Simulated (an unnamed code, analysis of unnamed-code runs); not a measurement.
# A hop of Cs in Cs2S (Pnma), charge −1, part 2 of 3

Wanted: path and barrier of a jump of Cs in Cs2S (Pnma) at charge −1. The case: V_Cs hop (3.9 Å), in a cell of 48 host atoms with 1 Cs taken out.

unnamed code; plane-wave PAW DFT, PBEsol; nudged elastic band between two relaxed defect structures at fixed charge in a uniform background.

So far: Starting point; Relaxation of the start point, charge −1; Relaxation of the end point, charge −1.

**4. Nudged elastic band, charge −1**

5 movable images are laid between the ends on a pair-potential path, which keeps atoms from colliding in the first guess. Each image feels the true force across the path and a spring force along it. The highest image is set to climb to the top of the path.

This step: plane-wave PAW DFT, PBEsol; nudged elastic band between two relaxed defect structures at fixed charge in a uniform background.

The input, qm1.neb/input.yaml:

```yaml
crystal:
  lattice:
    - [-8.50491852, 5.28657313, 10.28257706]
    - [8.50491852, -5.28657313, 10.28257706]
    - [8.50491852, 5.28657313, -10.28257706]
  atoms:
    - { symbol: Cs, position: [0.04205246, 0.40422282, 0.11178524] }
    - { symbol: Cs, position: [0.03770621, 0.89701776, 0.60903986] }
    - { symbol: Cs, position: [0.54832234, 0.42607244, 0.62740037] }
    - { symbol: Cs, position: [0.5417011, 0.90451187, 0.11251268] }
    - { symbol: Cs, position: [0.45066772, 0.09476746, 0.87884004] }
    - { symbol: Cs, position: [0.48213466, 0.60944836, 0.4210044] }
    - { symbol: Cs, position: [0.96558754, 0.09479998, 0.39377595] }
    - { symbol: Cs, position: [0.93811034, 0.60934499, 0.87699679] }
    - { symbol: Cs, position: [0.45774613, 0.072831, 0.36470813] }
    - { symbol: Cs, position: [0.46012822, 0.56938377, 0.85902029] }
    - { symbol: Cs, position: [0.9607711, 0.07214197, 0.86102984] }
    - { symbol: Cs, position: [0.9668444, 0.5777302, 0.36062546] }
    - { symbol: Cs, position: [0.04558983, 0.42993791, 0.64149208] }
    - { symbol: Cs, position: [0.00644973, 0.91521223, 0.10535607] }
    - { symbol: Cs, position: [0.53822538, 0.42989891, 0.13415637] }
    - { symbol: Cs, position: [0.55943787, 0.91527787, 0.65829485] }
    - { symbol: Cs, position: [0.33380039, 0.1260908, 0.54189666] }
    - { symbol: Cs, position: [0.33494763, 0.64317399, 0.05798424] }
    - { symbol: Cs, position: [0.83915362, 0.15012166, 0.06068602] }
    - { symbol: Cs, position: [0.8419415, 0.63789976, 0.54566224] }
    - { symbol: Cs, position: [0.161413, 0.35309132, 0.44303266] }
    - { symbol: Cs, position: [0.16801134, 0.86132404, 0.95059068] }
    - { symbol: Cs, position: [0.65975291, 0.35309929, 0.94137308] }
    - { symbol: Cs, position: [0.66045148, 0.86133207, 0.44297206] }
    - { symbol: Cs, position: [0.16184609, 0.2170477, 0.80492799] }
    - { symbol: Cs, position: [0.16268597, 0.71441057, 0.30140089] }
    - { symbol: Cs, position: [0.66403319, 0.21715027, 0.30281172] }
    - { symbol: Cs, position: [0.33869019, 0.28787207, 0.20261619] }
    - { symbol: Cs, position: [0.35730655, 0.77936764, 0.7033458] }
    - { symbol: Cs, position: [0.83486013, 0.28785162, 0.69877939] }
    - { symbol: Cs, position: [0.82574062, 0.77939642, 0.17182649] }
    - { symbol: S, position: [0.18109312, 0.43346568, 0.00204777] }
    - { symbol: S, position: [0.17448667, 0.92499484, 0.50030206] }
    - { symbol: S, position: [0.68239193, 0.43520955, 0.50234053] }
    - { symbol: S, position: [0.68548104, 0.94778042, 0.01194305] }
    - { symbol: S, position: [0.31967672, 0.07024568, 0.99955182] }
    - { symbol: S, position: [0.30767373, 0.56016556, 0.48682754] }
    - { symbol: S, position: [0.82041835, 0.0702564, 0.50028342] }
    - { symbol: S, position: [0.82298375, 0.56018911, 1.00217708] }
    - { symbol: S, position: [0.31755882, 0.31496383, 0.7471217] }
    - { symbol: S, position: [0.3195089, 0.82587889, 0.25629676] }
    - { symbol: S, position: [0.82236933, 0.33181767, 0.25922519] }
    - { symbol: S, position: [0.82335091, 0.81710969, 0.74330556] }
    - { symbol: S, position: [0.17357769, 0.17001553, 0.2397231] }
    - { symbol: S, position: [0.1902184, 0.68122515, 0.75322524] }
    - { symbol: S, position: [0.67990602, 0.16992123, 0.74603874] }
    - { symbol: S, position: [0.6777264, 0.68120717, 0.24074676] }
total_charge: -1
basis:
  ecutwfc: 420
  xc_grid: 2
hamiltonian:
  xc: pbesol
kpoints:
  mp_grid: { grid: [1, 1, 1] }
scf:
  occupations: { method: fixed }
  max_iter: 60
output:
  forces: true
neb:
  images: 5
  f_tol: 0.03
  climbing: true
  initial_path: idpp
  max_iterations: 45
  order_check: false
  final_atoms:
    - { symbol: Cs, position: [0.03504082, 0.40394118, 0.10589954] }
    - { symbol: Cs, position: [0.06310818, 0.89036962, 0.62298221] }
    - { symbol: Cs, position: [0.5484193, 0.40393537, 0.61919896] }
    - { symbol: Cs, position: [0.51799267, 0.89018256, 0.0778444] }
[... 1 atom line left out ...]
    - { symbol: Cs, position: [0.45850764, 0.5949501, 0.38649607] }
[... 3 atom lines left out ...]
    - { symbol: Cs, position: [0.44057046, 0.58373951, 0.84097732] }
[... 5 atom lines left out ...]
    - { symbol: Cs, position: [0.53912709, 0.92952101, 0.6401562] }
[... 9 atom lines left out ...]
    - { symbol: Cs, position: [0.17367717, 0.71954772, 0.32668037] }
[... 2 atom lines left out ...]
    - { symbol: Cs, position: [0.64322566, 0.71964598, 0.79629666] }
[... 1 atom line left out ...]
    - { symbol: Cs, position: [0.83777532, 0.78539429, 0.19821318] }
[... 1 atom line left out ...]
    - { symbol: S, position: [0.17744576, 0.93968398, 0.49680971] }
[... 1 atom line left out ...]
    - { symbol: S, position: [0.69342955, 0.93964818, 0.0128977] }
[... 1 atom line left out ...]
    - { symbol: S, position: [0.31466024, 0.55117496, 0.4869644] }
[... 7 atom lines left out ...]
    - { symbol: S, position: [0.17644949, 0.68192623, 0.75556115] }
[... 1 atom line left out ...]
    - { symbol: S, position: [0.68066815, 0.67382063, 0.24324188] }
```

Command:

```sh
$ dft run input.yaml --threads 4 --pin off --max-ram 7536MiB --backend cpu --events-out ev --progress --plain --runs-dir out
```

Numbers of over 12 decimals in the logs are rounded to 6 here.

What it wrote:

```text
[...]
Warning: neb: disabling space-group detection — the band's intermediate images generally break the endpoint symmetry, so no spatial operation reduces the k-mesh or symmetrises the density, except that a semilocal band can use its path's symmetry ahead of [...]
[...]
parallel-image band execution: 3 concurrent image workers
NEB image 0
Crystal: 47 atoms, lattice volume = 1849.296 Å³
Basis set: ecut = 420 eV, 36123 PW (Γ), exchange–correlation on 192×192×192 points (8 copies of the dense FFT grid, shifted against one another)
Bands: 235, of which v1, the nominal top of the filled ones, is band 188 counted from 1 (187 counted from 0)
Symmetry: 1 space group operations
k-points: 1
[...]
SCF iter   1: F=—  HF=-187361.233586 eV  |F-HF|=—  |Δ(HF+E_count)|=         —  Δρ=3.55e-3  dr2=4.88e-1  ethr=1.77e-3  ⟨swp⟩=6.0  Hψ=807  notcnv=0  defer=45
[...]
SCF iter   8: F=-187361.135429 eV  HF=-187361.135429 eV  |F-HF|=7.35e-8  |Δ(HF+E_count)|=   4.10e-7  Δρ=8.17e-7  dr2=3.83e-8  ethr=2.66e-11  ⟨swp⟩=5.0  Hψ=783  notcnv=0
SCF 1 converged in 8 iterations: F = -187361.135429 eV  dr2 = 3.83e-8
[...]
NSCF: frozen V_eff on 1 k-points
NEB image 6
SCF iter   1: F=—  HF=-187361.232748 eV  |F-HF|=—  |Δ(HF+E_count)|=         —  Δρ=3.55e-3  dr2=4.87e-1  ethr=1.77e-3  ⟨swp⟩=6.0  Hψ=813  notcnv=0  defer=45
[...]
SCF iter   8: F=-187361.134949 eV  HF=-187361.134949 eV  |F-HF|=7.28e-8  |Δ(HF+E_count)|=   4.05e-7  Δρ=8.37e-7  dr2=3.91e-8  ethr=2.66e-11  ⟨swp⟩=5.0  Hψ=778  notcnv=0
SCF 2 converged in 8 iterations: F = -187361.134949 eV  dr2 = 3.91e-8
[...]
NEB end point (image 0): max|allowed force component| = 1.313e-2 eV/Å (the criterion of neb.relax_end_points is 1.000e-2)
NEB end point (image 6): max|allowed force component| = 1.307e-2 eV/Å (the criterion of neb.relax_end_points is 1.000e-2)
NEB image 1
SCF iter   1: F=—  HF=-187361.050991 eV  |F-HF|=—  |Δ(HF+E_count)|=         —  Δρ=3.54e-3  dr2=4.86e-1  ethr=1.77e-3  ⟨swp⟩=6.0  Hψ=813  notcnv=0  defer=45
[...]
SCF iter   8: F=-187360.953993 eV  HF=-187360.953993 eV  |F-HF|=5.29e-8  |Δ(HF+E_count)|=   3.67e-7  Δρ=8.82e-7  dr2=4.12e-8  ethr=2.66e-11  ⟨swp⟩=4.0  Hψ=747  notcnv=0
SCF 3 converged in 8 iterations: F = -187360.953993 eV  dr2 = 4.12e-8
NEB image 2
SCF iter   1: F=—  HF=-187360.737127 eV  |F-HF|=—  |Δ(HF+E_count)|=         —  Δρ=3.54e-3  dr2=4.85e-1  ethr=1.77e-3  ⟨swp⟩=6.0  Hψ=825  notcnv=0  defer=45
[...]
SCF iter   8: F=-187360.641011 eV  HF=-187360.641011 eV  |F-HF|=3.09e-8  |Δ(HF+E_count)|=   2.82e-7  Δρ=8.35e-7  dr2=3.30e-8  ethr=2.66e-11  ⟨swp⟩=4.0  Hψ=663  notcnv=0
SCF 4 converged in 8 iterations: F = -187360.641011 eV  dr2 = 3.30e-8
NEB image 3
SCF iter   1: F=—  HF=-187360.580945 eV  |F-HF|=—  |Δ(HF+E_count)|=         —  Δρ=3.53e-3  dr2=4.81e-1  ethr=1.77e-3  ⟨swp⟩=6.0  Hψ=1080  notcnv=0  defer=45
[...]
SCF iter   8: F=-187360.486279 eV  HF=-187360.486279 eV  |F-HF|=1.13e-8  |Δ(HF+E_count)|=   1.97e-7  Δρ=7.91e-7  dr2=2.39e-8  ethr=2.66e-11  ⟨swp⟩=4.0  Hψ=663  notcnv=0
SCF 5 converged in 8 iterations: F = -187360.486279 eV  dr2 = 2.39e-8
NEB image 4
SCF iter   1: F=—  HF=-187360.741754 eV  |F-HF|=—  |Δ(HF+E_count)|=         —  Δρ=3.51e-3  dr2=4.76e-1  ethr=1.77e-3  ⟨swp⟩=6.0  Hψ=1067  notcnv=0  defer=45
[...]
SCF iter   8: F=-187360.647826 eV  HF=-187360.647826 eV  |F-HF|=2.67e-8  |Δ(HF+E_count)|=   2.76e-7  Δρ=8.57e-7  dr2=3.41e-8  ethr=2.66e-11  ⟨swp⟩=4.0  Hψ=663  notcnv=0
SCF 6 converged in 8 iterations: F = -187360.647826 eV  dr2 = 3.41e-8
NEB image 5
SCF iter   1: F=—  HF=-187361.056366 eV  |F-HF|=—  |Δ(HF+E_count)|=         —  Δρ=3.54e-3  dr2=4.84e-1  ethr=1.77e-3  ⟨swp⟩=6.0  Hψ=807  notcnv=0  defer=45
[...]
SCF iter   8: F=-187360.959357 eV  HF=-187360.959356 eV  |F-HF|=5.40e-8  |Δ(HF+E_count)|=   3.43e-7  Δρ=8.13e-7  dr2=3.45e-8  ethr=2.66e-11  ⟨swp⟩=4.0  Hψ=663  notcnv=0
SCF 7 converged in 8 iterations: F = -187360.959357 eV  dr2 = 3.45e-8
NEB iter   1: max|band force component| = 4.794e-1 eV/Å  barrier→ = 0.6492 eV  barrier← = 0.6487 eV  CI = image 3  Δτ_max = 0.1288 Å  (56 SCF iters)
NEB image 1
[...]
SCF iter   7: F=-187361.013054 eV  HF=-187361.013054 eV  |F-HF|=2.84e-8  |Δ(HF+E_count)|=   2.79e-7  Δρ=7.16e-7  dr2=2.62e-8  ethr=2.66e-11  ⟨swp⟩=4.0  Hψ=787  notcnv=0
SCF 8 converged in 7 iterations: F = -187361.013054 eV  dr2 = 2.62e-8
NEB image 2
[...]
SCF iter   7: F=-187360.756985 eV  HF=-187360.756985 eV  |F-HF|=4.41e-8  |Δ(HF+E_count)|=   4.66e-7  Δρ=1.04e-6  dr2=5.24e-8  ethr=2.66e-11  ⟨swp⟩=5.0  Hψ=811  notcnv=0
SCF 9 converged in 7 iterations: F = -187360.756985 eV  dr2 = 5.24e-8
NEB image 3
[...]
SCF iter   7: F=-187360.626491 eV  HF=-187360.626491 eV  |F-HF|=4.67e-8  |Δ(HF+E_count)|=   5.17e-7  Δρ=1.17e-6  dr2=6.68e-8  ethr=2.66e-11  ⟨swp⟩=5.0  Hψ=851  notcnv=0
SCF 10 converged in 7 iterations: F = -187360.626491 eV  dr2 = 6.68e-8
NEB image 4
[...]
SCF iter   7: F=-187360.759551 eV  HF=-187360.759551 eV  |F-HF|=5.89e-8  |Δ(HF+E_count)|=   5.06e-7  Δρ=1.03e-6  dr2=5.50e-8  ethr=2.66e-11  ⟨swp⟩=5.0  Hψ=816  notcnv=0
SCF 11 converged in 7 iterations: F = -187360.759551 eV  dr2 = 5.50e-8
NEB image 5
[...]
SCF iter   7: F=-187361.012740 eV  HF=-187361.012740 eV  |F-HF|=3.65e-8  |Δ(HF+E_count)|=   3.09e-7  Δρ=6.67e-7  dr2=2.51e-8  ethr=2.66e-11  ⟨swp⟩=4.0  Hψ=787  notcnv=0
SCF 12 converged in 7 iterations: F = -187361.012740 eV  dr2 = 2.51e-8
NEB iter   2: max|band force component| = 1.251e-1 eV/Å  barrier→ = 0.5089 eV  barrier← = 0.5085 eV  CI = image 3  Δτ_max = 0.1776 Å  (35 SCF iters)
NEB image 1
[...]
SCF iter   7: F=-187361.073129 eV  HF=-187361.073129 eV  |F-HF|=8.96e-8  |Δ(HF+E_count)|=   5.96e-7  Δρ=1.38e-6  dr2=7.26e-8  ethr=2.66e-11  ⟨swp⟩=5.0  Hψ=834  notcnv=0
SCF 13 converged in 7 iterations: F = -187361.073129 eV  dr2 = 7.26e-8
NEB image 2
[...]
SCF iter   8: F=-187360.859388 eV  HF=-187360.859388 eV  |F-HF|=6.11e-9  |Δ(HF+E_count)|=   1.32e-7  Δρ=6.41e-7  dr2=1.89e-8  ethr=2.66e-11  ⟨swp⟩=4.0  Hψ=663  notcnv=0
SCF 14 converged in 8 iterations: F = -187360.859388 eV  dr2 = 1.89e-8
NEB image 3
[...]
SCF iter   8: F=-187360.716894 eV  HF=-187360.716894 eV  |F-HF|=1.28e-9  |Δ(HF+E_count)|=   1.80e-7  Δρ=7.83e-7  dr2=2.65e-8  ethr=2.66e-11  ⟨swp⟩=4.0  Hψ=797  notcnv=0
[...]
NEB iter   6: max|band force component| = 2.727e-2 eV/Å  barrier→ = 0.3704 eV  barrier← = 0.3699 eV  CI = image 3  Δτ_max = 0.0215 Å  (31 SCF iters)
[...]
NEB iter   7: max|band force component| = 2.883e-2 eV/Å  barrier→ = 0.3688 eV  barrier← = 0.3684 eV  CI = image 3  Δτ_max = 0.0195 Å  (6 SCF iters)
[...]
NEB iter   8: max|band force component| = 3.444e-2 eV/Å  barrier→ = 0.3679 eV  barrier← = 0.3674 eV  CI = image 3  Δτ_max = 0.0222 Å  (6 SCF iters)
NEB image 1
[...]
SCF iter   5: F=-187361.090871 eV  HF=-187361.090871 eV  |F-HF|=1.74e-8  |Δ(HF+E_count)|=   8.31e-8  Δρ=1.52e-6  dr2=7.52e-8  ethr=2.66e-11  ⟨swp⟩=5.0  Hψ=827  notcnv=0
SCF 35 converged in 5 iterations: F = -187361.090871 eV  dr2 = 7.52e-8
NEB image 2
[...]
SCF iter   6: F=-187360.917225 eV  HF=-187360.917225 eV  |F-HF|=7.63e-9  |Δ(HF+E_count)|=   9.81e-8  Δρ=7.39e-7  dr2=1.63e-8  ethr=2.66e-11  ⟨swp⟩=4.0  Hψ=663  notcnv=0
SCF 36 converged in 6 iterations: F = -187360.917225 eV  dr2 = 1.63e-8
NEB image 3
[...]
SCF iter   5: F=-187360.767807 eV  HF=-187360.767807 eV  |F-HF|=1.66e-8  |Δ(HF+E_count)|=   9.39e-8  Δρ=1.39e-6  dr2=5.95e-8  ethr=2.66e-11  ⟨swp⟩=5.0  Hψ=801  notcnv=0
SCF 37 converged in 5 iterations: F = -187360.767807 eV  dr2 = 5.95e-8
NEB image 4
[...]
SCF iter   6: F=-187360.914318 eV  HF=-187360.914318 eV  |F-HF|=8.12e-9  |Δ(HF+E_count)|=   9.25e-8  Δρ=6.76e-7  dr2=1.35e-8  ethr=2.66e-11  ⟨swp⟩=4.0  Hψ=663  notcnv=0
SCF 38 converged in 6 iterations: F = -187360.914318 eV  dr2 = 1.35e-8
NEB image 5
[...]
SCF iter   5: F=-187361.089107 eV  HF=-187361.089107 eV  |F-HF|=2.41e-8  |Δ(HF+E_count)|=   7.36e-8  Δρ=1.57e-6  dr2=7.85e-8  ethr=2.66e-11  ⟨swp⟩=5.0  Hψ=827  notcnv=0
SCF 39 converged in 5 iterations: F = -187361.089107 eV  dr2 = 7.85e-8
NEB image 1
[...]
NEB image 2
[...]
NEB image 4
[...]
NEB image 5
[...]
NEB image 3
[...]
the band table was solved once a step of the walk had ended and its energy, with any forces and stress, was formed, with the checks that follow a solve (1201 applications of the Hamiltonian). They found nothing against the state; [...]
NEB iter   9: max|band force component| = 1.660e-2 eV/Å  barrier→ = 0.3676 eV  barrier← = 0.3671 eV  CI = image 3  Δτ_max = 0.0000 Å  (27 SCF iters)
SCF converged after 5 iterations
Free energy (F): -187360.767807 eV
[...]
Internal energy: -187360.767807 eV  (E = F + TS)
E sigma→0 (E₀):  -187360.767807 eV
Fermi energy:    5.040378 eV
[...]
--- Forces (eV/Å), atoms counted from 1 ---
  atom   1  Cs    -0.00100185    -0.00001156     0.00014564
  atom   2  Cs     0.00003577    -0.00081813     0.00022234
  [... 1 atom left out ...]
  atom   4  Cs     0.00026503     0.00096434    -0.00181130
  [... 1 atom left out ...]
  atom   6  Cs    -0.00100133     0.00035768     0.00226578
  [... 3 atoms left out ...]
  atom  10  Cs     0.00451908    -0.00049453    -0.00362823
  [... 5 atoms left out ...]
  atom  16  Cs    -0.00261751     0.00080307     0.00237691
  [... 9 atoms left out ...]
  atom  26  Cs    -0.00079844    -0.00036188     0.00126766
  [... 2 atoms left out ...]
  atom  29  Cs     0.00003419    -0.00189311     0.00308878
  [... 1 atom left out ...]
  atom  31  Cs     0.00174276    -0.00120371    -0.00025129
  [... 3 atoms left out ...]
  atom  35  S      0.00082514     0.00247435     0.00258448
  [... 1 atom left out ...]
  atom  37  S      0.00009361    -0.00051215    -0.00421597
  [... 7 atoms left out ...]
  atom  45  S     -0.00315989    -0.00124212     0.00089776
  [... 2 atoms left out ...]
  max |Σ_I F_I| component: 2.20e-5 eV/Å
--- Band table (eV) ---
[...]
this run last wrote the band of iteration 9 to <dir>; this run last wrote the band within `neb.f_tol` of iteration 7 to <dir>
--- NEB band (7 images, 9 band iterations, 270 SCF iterations) ---
  forward barrier  = 0.367621 eV
  backward barrier = 0.367142 eV
  climbing image's point = of an order that was not read
  energies are F+E_penalty+E_count in eV, relative to image 0
  image     s (Å)  Δ vs image 0  max|band force component| (eV/Å)
      0    0.0000      0.000000                                 —
      1    0.8201      0.044557                          6.293e-3
      2    1.6402      0.218203                          1.660e-2
  *   3    2.4604      0.367621                          5.315e-3
      4    3.2890      0.221111                          1.570e-2
      5    4.1177      0.046322                          7.717e-3
      6    4.9464      0.000480                                 —
  climbing-image geometry (image 3):
  cell:  # Å, volume = 1849.2957 Å³
    - [-8.50491852, 5.28657313, 10.28257706]
    - [8.50491852, -5.28657313, 10.28257706]
    - [8.50491852, 5.28657313, -10.28257706]
  atoms:
    - { symbol: Cs, position: [0.011379, 0.404562, 0.078398] }
    - { symbol: Cs, position: [0.080752, 0.889582, 0.637775] }
    - { symbol: Cs, position: [0.540962, 0.411994, 0.613826] }
    - { symbol: Cs, position: [0.528686, 0.897555, 0.099584] }
    - { symbol: Cs, position: [0.456090, 0.086292, 0.881587] }
    - { symbol: Cs, position: [0.471822, 0.603337, 0.399198] }
    - { symbol: Cs, position: [0.987879, 0.095596, 0.418366] }
    - { symbol: Cs, position: [0.916058, 0.609724, 0.859340] }
    - { symbol: Cs, position: [0.450778, 0.074473, 0.351346] }
    - { symbol: Cs, position: [0.465063, 0.566819, 0.880812] }
    - { symbol: Cs, position: [0.952149, 0.070069, 0.854841] }
    - { symbol: Cs, position: [1.000760, 0.586044, 0.392798] }
    - { symbol: Cs, position: [0.050312, 0.429341, 0.646347] }
    - { symbol: Cs, position: [-0.000365, 0.914412, 0.106863] }
    - { symbol: Cs, position: [0.550348, 0.425000, 0.149410] }
    - { symbol: Cs, position: [0.537655, 0.930405, 0.624294] }
    - { symbol: Cs, position: [0.336257, 0.132264, 0.545462] }
    - { symbol: Cs, position: [0.334275, 0.642396, 0.058559] }
    - { symbol: Cs, position: [0.837064, 0.152552, 0.058247] }
    - { symbol: Cs, position: [0.847079, 0.638021, 0.553171] }
    - { symbol: Cs, position: [0.164710, 0.348699, 0.442732] }
    - { symbol: Cs, position: [0.155867, 0.860875, 0.947988] }
    - { symbol: Cs, position: [0.664461, 0.365925, 0.952911] }
    - { symbol: Cs, position: [0.666628, 0.858413, 0.442416] }
    - { symbol: Cs, position: [0.168916, 0.216303, 0.814735] }
    - { symbol: Cs, position: [0.152594, 0.709459, 0.287648] }
    - { symbol: Cs, position: [0.672190, 0.207698, 0.299500] }
    - { symbol: Cs, position: [0.327496, 0.292135, 0.198534] }
    - { symbol: Cs, position: [0.499600, 0.746397, 0.752123] }
    - { symbol: Cs, position: [0.830675, 0.282364, 0.683059] }
    - { symbol: Cs, position: [0.845086, 0.790946, 0.210265] }
    - { symbol: S, position: [0.168564, 0.434019, -0.009918] }
    - { symbol: S, position: [0.204649, 0.920458, 0.516521] }
    - { symbol: S, position: [0.675993, 0.429524, 0.488980] }
    - { symbol: S, position: [0.710131, 0.960877, 0.049607] }
    - { symbol: S, position: [0.323501, 0.069781, 1.009548] }
    - { symbol: S, position: [0.288332, 0.538739, 0.445415] }
    - { symbol: S, position: [0.830947, 0.065409, 0.506773] }
    - { symbol: S, position: [0.789710, 0.579548, 0.978673] }
    - { symbol: S, position: [0.321604, 0.312967, 0.753546] }
    - { symbol: S, position: [0.319812, 0.826687, 0.253177] }
    - { symbol: S, position: [0.833742, 0.338200, 0.267997] }
    - { symbol: S, position: [0.804879, 0.814000, 0.738068] }
    - { symbol: S, position: [0.167986, 0.162838, 0.232916] }
    - { symbol: S, position: [0.199233, 0.685469, 0.762888] }
    - { symbol: S, position: [0.679715, 0.184782, 0.745878] }
    - { symbol: S, position: [0.682008, 0.673540, 0.249280] }
```

It took 7.7 min on 4 threads of Arm Neoverse V2, shared host; peak memory 4.7 GiB; 20 min of CPU time.

Images along the path:

| image | path (Å) | energy (eV) | Cs29: x, y, z (Å) |
| --- | --- | --- | --- |
| 0 | 0.000 | 0.0000 | 9.571, 1.487, 4.456 |
| 1 | 0.820 | 0.0446 | 9.325, 1.723, 4.566 |
| 2 | 1.640 | 0.2182 | 8.949, 2.134, 4.797 |
| 3 | 2.460 | 0.3676 | 8.496, 2.671, 5.078 |
| 4 | 3.289 | 0.2211 | 8.036, 3.185, 5.409 |
| 5 | 4.118 | 0.0463 | 7.667, 3.567, 5.699 |
| 6 | 4.946 | 0.0005 | 7.422, 3.806, 5.826 |

Read from the output:

| Property | Result |
| --- | --- |
| free energy | -187360.7678 eV |
| barrier forward | 0.3676 eV |
| barrier backward | 0.3671 eV |
| end less start | 4.80e-4 eV |
| hop length | 3.446 Å |

Track of the atom that was set to move:

| image | x (Å) | y (Å) | z (Å) | nearest neighbour | distance (Å) |
| --- | --- | --- | --- | --- | --- |
| 0 | 9.571 | 1.487 | 4.456 | S | 3.337 |
| 1 | 9.325 | 1.723 | 4.566 | S | 3.331 |
| 2 | 8.949 | 2.134 | 4.797 | S | 3.291 |
| 3 | 8.496 | 2.671 | 5.078 | S | 3.266 |
| 4 | 8.036 | 3.185 | 5.409 | S | 3.296 |
| 5 | 7.667 | 3.567 | 5.699 | S | 3.332 |
| 6 | 7.422 | 3.806 | 5.826 | S | 3.341 |

The band met its tolerance of 0.03 eV/Å after 9 iterations, with image 3 on top (the start counts as 0). Cs29, which moves farthest between the ends, has 4 S at 3.34 to 3.46 Å nearest at the start and 2 S at 3.27 Å at the top.

(Continued in part 3 of 3.)

[Logs are printed without paths, hosts, clocks, repeated set-up lines and the standing remarks that a program may print on its own settings, such as how far it seeks lower states.]

[Hosts, paths, dates, database ids (printed as entryN), source tags and the programs' standing remarks are cut or masked in the printed files.]
